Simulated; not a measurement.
# The self-interstitial C_i (6-fold void) in C (Fd-3m) at charge −1

Wanted: the geometry of C_i (6-fold void) at charge −1 in C (Fd-3m), and the states that it brings. We take a cell of 128 host atoms with 1 C put in.

Method: plane-wave PAW DFT, PBEsol; relaxation and single points of a defect supercell at fixed charge in a uniform background.

## Step 1: The structure

The cell holds 129 atoms: 129 C. Cell: a = 10.052 Å, b = 10.052 Å, c = 10.052 Å, α = 60.0°, β = 60.0°, γ = 60.0°. It derives from C (space group Fd-3m). Nearest the centre at fractional (0.531, 0.156, 0.656): C129 at 0.00 Å, C78 at 1.47 Å, C72 at 1.47 Å, C70 at 1.47 Å, C79 at 1.47 Å, C77 at 1.47 Å, C71 at 1.47 Å, C48 at 2.31 Å. The cell carries charge −1.

The host's dielectric constants go in as inputs: 5.87 for the electrons alone, 5.87 with the ions, from a response run on this crystal (DFPT, PBEsol) at that run's own cell.

The cell's shortest repeat is 10.1 Å.

Spin is on, and the cell's moment is fixed at 1 μB.

## Step 2: Relaxing the atoms, PBEsol

Each atom starts 0.05 Å or so off its site in a random direction: a symmetric start keeps its symmetry, and would miss off-centre moves and Jahn–Teller distortions. Forces are taken at one point at (¼, ¼, ¼). The cell holds 1 electron more than the neutral one, with a uniform background that keeps it neutral on the whole. The electron count is odd, so at least one spin is unpaired; this run locks the moment at 1 μB.

File qm1_M1.relax/input.yaml:

```yaml
crystal:
  lattice:
    - [0.0, 1.7769015, 1.7769015]
    - [1.7769015, 0.0, 1.7769015]
    - [1.7769015, 1.7769015, 0.0]
  atoms:
    - { symbol: C, position: [0.0, 0.0, 0.0] }
    - { symbol: C, position: [0.25, 0.25, 0.25] }
  supercell: [4, 4, 4]
  defects:
    - { interstitial: { symbol: C, position: [0.53125, 0.15625, 0.65625] } }
total_charge: -1
basis:
  ecutwfc: 420
  xc_grid: 2
hamiltonian:
  xc: pbesol
kpoints:
  mp_grid: { grid: [1, 1, 1], shift: [0.25, 0.25, 0.25] }
magnetization:
  spin_polarized: true
  initial_magnetization: 1
  spin_locking: { lock_magnetization: hard }
scf:
  occupations: { method: fixed }
  max_iter: 60
output:
  forces: true
  charged_corrections: { epsilon: 5.87, static_epsilon: 5.87 }
relax:
  f_tol: 0.02
  max_steps: 80
  random_displacement: { amplitude: 0.05, seed: 7005 }
checkpoint:
  write: "../qm1_M1.relax.run"
  compress: false
  write_wavefunctions: true
  write_every: 100000
```

Command:

```console
$ dft run input.yaml --threads 8 --pin off --max-ram 22609MiB --backend cpu --events-out ev --progress --plain --runs-dir out
```

Numbers of over 12 decimals in the logs are rounded to 6 here.

Log:

```text
[... repeated set-up lines and file paths are left out, and long positions are rounded to six places ...]
Engine: dft, aarch64-unknown-linux-gnu
Pseudopotentials: kind: paw
Pseudopotential: C, paw, valence charge 4, recommended cutoff 420 eV (normal), C.paw
Functional definition: PBEsol
  exchange = pbesol_x
  correlation = pbesol_c
Crystal: 129 atoms, lattice volume = 718.125 Å³
Basis set: ecut = 420 eV, 14163 PW (Γ), exchange–correlation on 144×144×144 points (8 copies of the dense FFT grid, shifted against one another)
Bands: 388, of which v1, the nominal top of the filled ones, is band 259 counted from 1 (258 counted from 0)
Symmetry: 1 space group operations
k-points: 1
Non-local potential: C, projectors of the file, l = 0: 2, l = 1: 2, l = 2: 1
PAW form: soft (Blöchl's): semilocal exchange-correlation on the pseudo side does not see the compensation charge
PAW frozen core: C, regenerated for the run's functional, and the local potential with it (the file was generated under x = pbe(κ = 0.804, μ = 0.219515), c = pbe(β = 0.066725))
PAW one-centre angular grid: C, 110 points (default); XC on 64 Gauss nodes
Initial density: superposition of atomic densities (chi_scale 0.1, normalization cell)
Starting moments: Σ|m| = 1 μB on 129 of 129 sites
Initial wavefunctions: pseudopotential atomic-orbital guess
Functional: x = pbesol(κ = 0.804, μ = 0.123457), c = pbesol(β = 0.046)
SCF iter   1: F=—  HF=-31805.803908 eV  |F-HF|=—  |Δ(HF+E_count)|=         —  Δρ=7.14e-2 (↑7.14e-2 ↓7.11e-2)  dr2=1.05e2  dr2_m=6.88e-2  M=1.000 μB ∫|m|=1.001 μB  β_m=0.30  ethr=3.10e-3  ⟨swp⟩=5.0  Hψ=2634  notcnv=0  defer=240
preconditioner: auto → Resta (q_TF=auto, 2.583 Å⁻¹)  ε∞=4.3  [insulator: Δε(μ)=0.309 eV  Ē_g=17.275 eV  n_scr=180 (ndim 8)  ℏωp=31.5 eV  f_vac=0.000  ε∞_Penn≈4.3]
spin=Collinear: Resta preconditioning applied to the charge; magnetization (m = ρ↑ − ρ↓) channel mixes plain (no charge-response kernel on spin).
SCF iter   2: F=—  HF=-31789.742185 eV  |F-HF|=—  |Δ(HF+E_count)|=    1.61e1  Δρ=5.15e-2 (↑5.15e-2 ↓5.14e-2)  dr2=5.50e1  dr2_m=2.92e-2  M=1.000 μB ∫|m|=1.008 μB  β_m=0.65  ethr=3.10e-3  ⟨swp⟩=3.0  Hψ=1316  notcnv=0  defer=250
SCF iter   3: F=—  HF=-31770.585832 eV  |F-HF|=—  |Δ(HF+E_count)|=    1.92e1  Δρ=4.15e-3 (↑4.15e-3 ↓4.11e-3)  dr2=3.42e-1  dr2_m=2.79e-4  M=1.000 μB ∫|m|=1.063 μB  β_m=0.67  ethr=3.10e-3  ⟨swp⟩=2.5  Hψ=1072  notcnv=0  defer=254
SCF iter   4: F=—  HF=-31770.675241 eV  |F-HF|=—  |Δ(HF+E_count)|=   8.94e-2  Δρ=1.94e-3 (↑1.94e-3 ↓1.92e-3)  dr2=4.63e-2  dr2_m=5.34e-5  M=1.000 μB ∫|m|=1.070 μB  β_m=0.83  ethr=6.62e-5  ⟨swp⟩=3.0  Hψ=1316  notcnv=0  defer=255
SCF iter   5: F=—  HF=-31770.720456 eV  |F-HF|=—  |Δ(HF+E_count)|=   4.52e-2  Δρ=3.51e-4 (↑3.51e-4 ↓3.22e-4)  dr2=5.53e-3  dr2_m=1.20e-5  M=1.000 μB ∫|m|=1.073 μB  β_m=0.77  ethr=8.95e-6  ⟨swp⟩=3.0  Hψ=1062  notcnv=0  defer=255
SCF iter   6: F=—  HF=-31770.719791 eV  |F-HF|=—  |Δ(HF+E_count)|=   6.64e-4  Δρ=1.10e-4 (↑1.10e-4 ↓1.04e-4)  dr2=6.59e-4  dr2_m=1.36e-6  M=1.000 μB ∫|m|=1.074 μB  β_m=0.68  ethr=1.07e-6  ⟨swp⟩=3.0  Hψ=1296  notcnv=0  defer=255
SCF iter   7: F=—  HF=-31770.719755 eV  |F-HF|=—  |Δ(HF+E_count)|=   3.67e-5  Δρ=3.34e-5 (↑3.34e-5 ↓3.18e-5)  dr2=1.36e-5  dr2_m=8.92e-8  M=1.000 μB ∫|m|=1.074 μB  β_m=0.76  ethr=1.27e-7  ⟨swp⟩=3.0  Hψ=811  notcnv=0  defer=255
SCF iter   8: F=-31770.719773 eV  HF=-31770.719772 eV  |F-HF|=7.63e-7  |Δ(HF+E_count)|=   1.71e-5  Δρ=1.05e-5 (↑1.03e-5 ↓1.05e-5)  dr2=1.50e-6  dr2_m=1.32e-8  M=1.000 μB ∫|m|=1.074 μB  ethr=1.93e-9  ⟨swp⟩=3.0  Hψ=1818  notcnv=0
SCF 1 converged in 8 iterations: F = -31770.719773 eV  dr2 = 1.50e-6
  greatest PAW one-centre occupation: 0.752 electrons in one spin orbital (limit 2), on the C atom at site 128 (counted from 0), in its partial waves of l = 0
relax step   1: F+E_penalty+E_count = -31770.71977266 eV  Δ(F+E_penalty+E_count) = +0.000e0 eV  max|allowed force component| = 8.941e0 eV/Å  Δτ_max = 0.0000 Å  (8 SCF iters, dr2 threshold 1.00e-5 eV, accepted)
[... the SCF cycles and remarks between the steps are left out from here to the last step ...]
relax step   2: F+E_penalty+E_count = -31778.29720296 eV  Δ(F+E_penalty+E_count) = -7.577e0 eV  max|allowed force component| = 5.189e0 eV/Å  Δτ_max = 0.0725 Å  (5 SCF iters, dr2 threshold 1.00e-4 eV, accepted)
relax step   3: F+E_penalty+E_count = -31782.41051776 eV  Δ(F+E_penalty+E_count) = -4.113e0 eV  max|allowed force component| = 8.646e0 eV/Å  Δτ_max = 0.2000 Å  (9 SCF iters, dr2 threshold 1.00e-4 eV, accepted)
relax step   4: F+E_penalty+E_count = -31784.19395143 eV  Δ(F+E_penalty+E_count) = -1.783e0 eV  max|allowed force component| = 7.776e0 eV/Å  Δτ_max = 0.1948 Å  (7 SCF iters, dr2 threshold 1.00e-4 eV, accepted)
relax step   5: F+E_penalty+E_count = -31785.82977322 eV  Δ(F+E_penalty+E_count) = -1.636e0 eV  max|allowed force component| = 4.430e0 eV/Å  Δτ_max = 0.1944 Å  (6 SCF iters, dr2 threshold 1.00e-4 eV, accepted)
relax step   6: F+E_penalty+E_count = -31787.72663087 eV  Δ(F+E_penalty+E_count) = -1.897e0 eV  max|allowed force component| = 2.386e0 eV/Å  Δτ_max = 0.2000 Å  (9 SCF iters, dr2 threshold 1.00e-4 eV, accepted)
relax step   7: F+E_penalty+E_count = -31787.94735372 eV  Δ(F+E_penalty+E_count) = -2.207e-1 eV  max|allowed force component| = 1.112e0 eV/Å  Δτ_max = 0.1933 Å  (19 SCF iters, dr2 threshold 1.00e-4 eV, accepted)
relax step   8: F+E_penalty+E_count = -31788.14175009 eV  Δ(F+E_penalty+E_count) = -1.944e-1 eV  max|allowed force component| = 6.602e-1 eV/Å  Δτ_max = 0.1504 Å  (8 SCF iters, dr2 threshold 1.00e-4 eV, accepted)
relax step   9: F+E_penalty+E_count = -31788.16294264 eV  Δ(F+E_penalty+E_count) = -2.119e-2 eV  max|allowed force component| = 7.394e-1 eV/Å  Δτ_max = 0.0321 Å  (7 SCF iters, dr2 threshold 9.47e-5 eV, accepted)
relax step  10: F+E_penalty+E_count = -31788.16906026 eV  Δ(F+E_penalty+E_count) = -6.118e-3 eV  max|allowed force component| = 1.743e-1 eV/Å  Δτ_max = 0.0197 Å  (6 SCF iters, dr2 threshold 1.00e-4 eV, accepted)
relax step  11: F+E_penalty+E_count = -31788.15152336 eV  Δ(F+E_penalty+E_count) = +1.754e-2 eV  max|allowed force component| = 4.795e-1 eV/Å  Δτ_max = 0.0286 Å  (8 SCF iters, dr2 threshold 1.90e-6 eV, rejected (line search))
relax step  12: F+E_penalty+E_count = -31788.17552682 eV  Δ(F+E_penalty+E_count) = -6.467e-3 eV  max|allowed force component| = 3.707e-2 eV/Å  Δτ_max = 0.0074 Å  (10 SCF iters, accepted)
SCF iter   1: F=—  HF=-31788.176489 eV  |F-HF|=—  |Δ(HF+E_count)|=         —  Δρ=9.75e-5 (↑9.75e-5 ↓8.81e-5)  dr2=1.33e-4  dr2_m=4.34e-6  M=1.000 μB ∫|m|=1.095 μB  β_m=0.30  ethr=2.42e-7  ⟨swp⟩=5.0  Hψ=1464  notcnv=0  defer=255
SCF iter   2: F=—  HF=-31788.176455 eV  |F-HF|=—  |Δ(HF+E_count)|=   3.35e-5  Δρ=6.85e-5 (↑6.85e-5 ↓5.97e-5)  dr2=5.99e-5  dr2_m=1.85e-6  M=1.000 μB ∫|m|=1.095 μB  β_m=0.59  ethr=2.56e-8  ⟨swp⟩=2.0  Hψ=799  notcnv=0  defer=242
SCF iter   3: F=—  HF=-31788.175654 eV  |F-HF|=—  |Δ(HF+E_count)|=   8.01e-4  Δρ=3.92e-5 (↑1.27e-5 ↓3.92e-5)  dr2=1.97e-5  dr2_m=1.75e-6  M=1.000 μB ∫|m|=1.095 μB  β_m=0.48  ethr=1.16e-8  ⟨swp⟩=2.5  Hψ=1018  notcnv=0  defer=242
SCF iter   4: F=—  HF=-31788.175653 eV  |F-HF|=—  |Δ(HF+E_count)|=   1.96e-6  Δρ=4.59e-6 (↑4.16e-6 ↓4.59e-6)  dr2=3.26e-7  dr2_m=8.96e-9  M=1.000 μB ∫|m|=1.095 μB  β_m=0.64  ethr=3.80e-9  ⟨swp⟩=2.0  Hψ=731  notcnv=0  defer=242
iter 5 did not close the SCF: its close was put off for a magnetic moment that had not settled (scf_convergence_deferred on its scf_iter line)
SCF iter   5: F=-31788.175653 eV  HF=-31788.175653 eV  |F-HF|=3.10e-9  |Δ(HF+E_count)|=   3.48e-9  Δρ=1.31e-6 (↑1.21e-6 ↓1.31e-6)  dr2=2.31e-8  dr2_m=9.79e-10  M=1.000 μB ∫|m|=1.095 μB  β_m=0.72  ethr=1.93e-11  ⟨swp⟩=4.0  Hψ=1859  notcnv=0
iter 6 did not close the SCF: its close was put off for a magnetic moment that had not settled (scf_convergence_deferred on its scf_iter line)
SCF iter   6: F=-31788.175653 eV  HF=-31788.175653 eV  |F-HF|=1.21e-9  |Δ(HF+E_count)|=   1.33e-9  Δρ=6.71e-7 (↑2.37e-7 ↓6.71e-7)  dr2=3.60e-9  dr2_m=8.53e-10  M=1.000 μB ∫|m|=1.095 μB  β_m=0.80  ethr=4.46e-12  ⟨swp⟩=1.0  Hψ=1699  notcnv=0
SCF iter   7: F=-31788.175653 eV  HF=-31788.175653 eV  |F-HF|=7.42e-10  |Δ(HF+E_count)|=  4.87e-10  Δρ=4.13e-7 (↑7.07e-8 ↓4.13e-7)  dr2=1.40e-9  dr2_m=3.27e-10  M=1.000 μB ∫|m|=1.095 μB  ethr=1.00e-12  ⟨swp⟩=1.0  Hψ=1560  notcnv=0
SCF 13 converged in 7 iterations: F = -31788.175653 eV  dr2 = 1.40e-9
relax step  13: F+E_penalty+E_count = -31788.17565254 eV  Δ(F+E_penalty+E_count) = -1.257e-4 eV  max|allowed force component| = 1.835e-2 eV/Å  Δτ_max = 0.0014 Å  (7 SCF iters, accepted)
NSCF: frozen V_eff on 1 k-points
the band table was solved once a step of the walk had ended and its energy, with any forces and stress, was formed, with the checks that follow a solve (3582 applications of the Hamiltonian). They found nothing against the state; [...]
SCF converged after 7 iterations
Stability checked in part: among states of this total moment the steps that led to this state did not find it unstable. No probe was made; neither looks for a lower state of another moment (fixed_total_moment; see scf.lower_state_search)
Magnetization: 1.0000 μB (259.0000 up, 258.0000 down)
Absolute magnetization: 1.0957 μB (∫|ρ↑−ρ↓|, with the PAW one-centre terms)
Spin contamination: 0.0056 ħ² per cell (⟨S²⟩ above its minimum at these occupations)
Per-site moments (μB) at R_I (Å): [(1.5131750362086235e-5, 0.634265), (2.4022700908506312e-5, 0.633194), (-7.047532882594714e-5, 0.633194), [... 126 left out ...]
Free energy (F): -31788.175653 eV
Harris-Foulkes:  -31788.175653 eV  (|F-HF|=7.42e-10)
Internal energy: -31788.175653 eV  (E = F + TS)
E sigma→0 (E₀):  -31788.175653 eV
Fermi energy:    16.473866 (↑ 16.254512, ↓ 16.473866) eV
--- Per-component energies (eV) ---
  E_band       = 2352.610749
  E_kinetic    = 12009.795227
  E_local      = -7866.518942  (includes V_loc(G=0)·N_el)
  E_nonlocal   = 3466.149420
  E_hartree    = 1724.510645
  E_xc         = -6275.021698
  E_vxc        = -7815.670350  (∫ρ·V_xc dr)
  E_paw        = -12310.286559  (= ΣΔE_a)
  E_vpaw       = -890.167047  (= ΣTr[D̂ρ^β])
  E_aug_tail   = 0.001134  (compensation charges beyond the density's cutoff)
  E_ewald      = -22539.526845
  E_core_change = 2.721965  (= ΣΔE_core)
  E_smearing   = -0.000000  (= −TS)
  E_closure    = -0.000000  (closes the sum)
  E_deformation_potential = -21.972490  (in the stress; not in F)
  Σ components = -31788.175653   (vs F -31788.175653, Δ=0.00e0)
--- Forces (eV/Å), atoms counted from 1 ---
  atom   1  C     -0.00066978    -0.00050823    -0.00088373
  atom   2  C      0.00125973    -0.00058577    -0.00006726
  [... 67 atoms left out ...]
  atom  70  C      0.00153942    -0.00041895     0.00286940
  atom  71  C     -0.00123144    -0.00088061    -0.00172182
  atom  72  C      0.00123725     0.00023720     0.00001194
  [... 4 atoms left out ...]
  atom  77  C      0.00394322     0.00352267    -0.00016733
  atom  78  C     -0.00587430    -0.00215390    -0.00176696
  atom  79  C     -0.00605915     0.00057784    -0.00102245
  [... 22 atoms left out ...]
  atom 102  C      0.00096690     0.00124334    -0.00101154
  atom 103  C     -0.00006916     0.00048504     0.00012161
  [... 5 atoms left out ...]
  atom 109  C      0.00711373     0.00063846     0.00471899
  [... 19 atoms left out ...]
  atom 129  C      0.00360863    -0.01834763     0.00007699
  max |Σ_I F_I| component: 3.29e-5 eV/Å
--- Charged-cell corrections in eV (Makov–Payne, q = -1.000 e, ε = 5.870) ---
  F (periodic)     = -31788.175653  (uncorrected; the corrections below are reported, never added to it)
  E_corr1          = +0.395600  (monopole, q²α_M/2εL)
  F Makov-Payne    = -31787.780052  (F + E_corr1; no measured alignment; for a localised charge, not one spread in a band: unchecked)
  no potential alignment in this run, which stands beside a crystal: run the host's input off dft write-host-input, and read the two finished runs by dft place-levels (neither reads a slab, a wire or a sheet, whose cell leaves a vacuum)
--- Band table (eV) ---
  k-point 0 ↑: bands = ["-8.0702", "-7.2066", "-6.6368", "-6.6339", [... 380 left out ...] "24.5081", "24.5305", "24.5424", "24.5748"]
  k-point 0 ↓: bands = ["-8.0602", "-7.1961", "-6.6312", "-6.6230", [... 380 left out ...] "24.5137", "24.5369", "24.5512", "24.5815"]
--- Relaxed structure (13 steps of the walk, 12 accepted, 0 SCFs on fresh bases) ---
  F+E_penalty+E_count = -31788.17565254 eV   max|allowed force component| = 1.835e-2 eV/Å
  atoms:
    - { symbol: C, position: [-0.001208, -0.001642, 0.000948] }
    - { symbol: C, position: [0.061012, 0.060431, 0.064386] }
    [... 67 atoms left out ...]
    - { symbol: C, position: [0.559019, 0.049948, 0.565946] }
    - { symbol: C, position: [0.497009, -0.007677, 0.754955] }
    - { symbol: C, position: [0.556879, 0.054357, 0.822513] }
    [... 4 atoms left out ...]
    - { symbol: C, position: [0.488142, 0.228823, 0.509950] }
    - { symbol: C, position: [0.607598, 0.356441, 0.518447] }
    - { symbol: C, position: [0.480530, 0.236170, 0.772725] }
    [... 22 atoms left out ...]
    - { symbol: C, position: [0.808834, 0.068224, 0.560172] }
    - { symbol: C, position: [0.745744, 0.002727, 0.749439] }
    [... 5 atoms left out ...]
    - { symbol: C, position: [0.771410, 0.257808, 0.481465] }
    [... 19 atoms left out ...]
    - { symbol: C, position: [0.516931, 0.265299, 0.608796] }
```

It took 4.5 min on 8 threads of Arm Neoverse V2, shared host; peak memory 3.4 GiB; 34 min of CPU time.

The steps of the relaxation:

| step | energy less that of the first step (eV) | largest force component (eV/Å) |
| --- | --- | --- |
| 1 | 0.0000 | 8.9407 |
| 2 | -7.5774 | 5.1890 |
| 3 | -11.6907 | 8.6459 |
| 4 | -13.4742 | 7.7757 |
| 5 | -15.1100 | 4.4298 |
| 6 | -17.0069 | 2.3859 |
| 7 | -17.2276 | 1.1121 |
| 8 | -17.4220 | 0.6602 |
| 9 | -17.4432 | 0.7394 |
| 10 | -17.4493 | 0.1743 |
| 11 | -17.4317 | 0.4795 |
| 12 | -17.4558 | 0.0371 |
| 13 | -17.4559 | 0.0183 |

Relaxation step 11 was tried and not accepted.

The atoms that moved most (Å, from the sites as typed, ahead of the random displacement, the mean shift of all atoms taken out):

| atom | dx | dy | dz | length |
| --- | --- | --- | --- | --- |
| C129 | 0.440 | -0.439 | 0.676 | 0.918 |
| C78 | 0.002 | 0.007 | 0.635 | 0.635 |
| C77 | -0.077 | -0.014 | -0.232 | 0.245 |
| C79 | 0.066 | 0.023 | -0.234 | 0.244 |
| C85 | 0.068 | -0.016 | 0.213 | 0.224 |
| C109 | -0.074 | 0.020 | 0.210 | 0.224 |
| C70 | -0.062 | 0.000 | -0.112 | 0.128 |
| C48 | 0.054 | 0.008 | -0.110 | 0.123 |

The largest force component ends at 0.0183 eV/Å, within the tolerance of 0.02 eV/Å. The energy fell by 17.46 eV, counted from the randomly displaced start.

Neighbours of C129 at the end:

| atom | distance (Å) |
| --- | --- |
| C78 | 1.292 |
| C79 | 1.399 |
| C77 | 1.401 |
| C46 | 2.174 |
| C72 | 2.174 |
| C109 | 2.195 |
| C85 | 2.200 |
| C48 | 2.209 |
| C70 | 2.210 |

Among the bonds that opened: C78–C77 1.54 to 2.20 Å; C78–C79 1.54 to 2.19 Å.

(Continued in part 2 of 2.)

[Logs are printed without paths, hosts, clocks, repeated set-up lines and the standing remarks that a program may print on its own settings, such as how far it seeks lower states.]

[Hosts, paths, dates, database ids (printed as entryN), source tags and the programs' standing remarks are cut or masked in the printed files.]

[A defect's name tells the site on which it was built; relaxed atoms can leave that site.]

[For some hosts the program warned that the k-mesh of the response run may be too coarse for force constants and the static dielectric constant; such warnings are not shown here.]
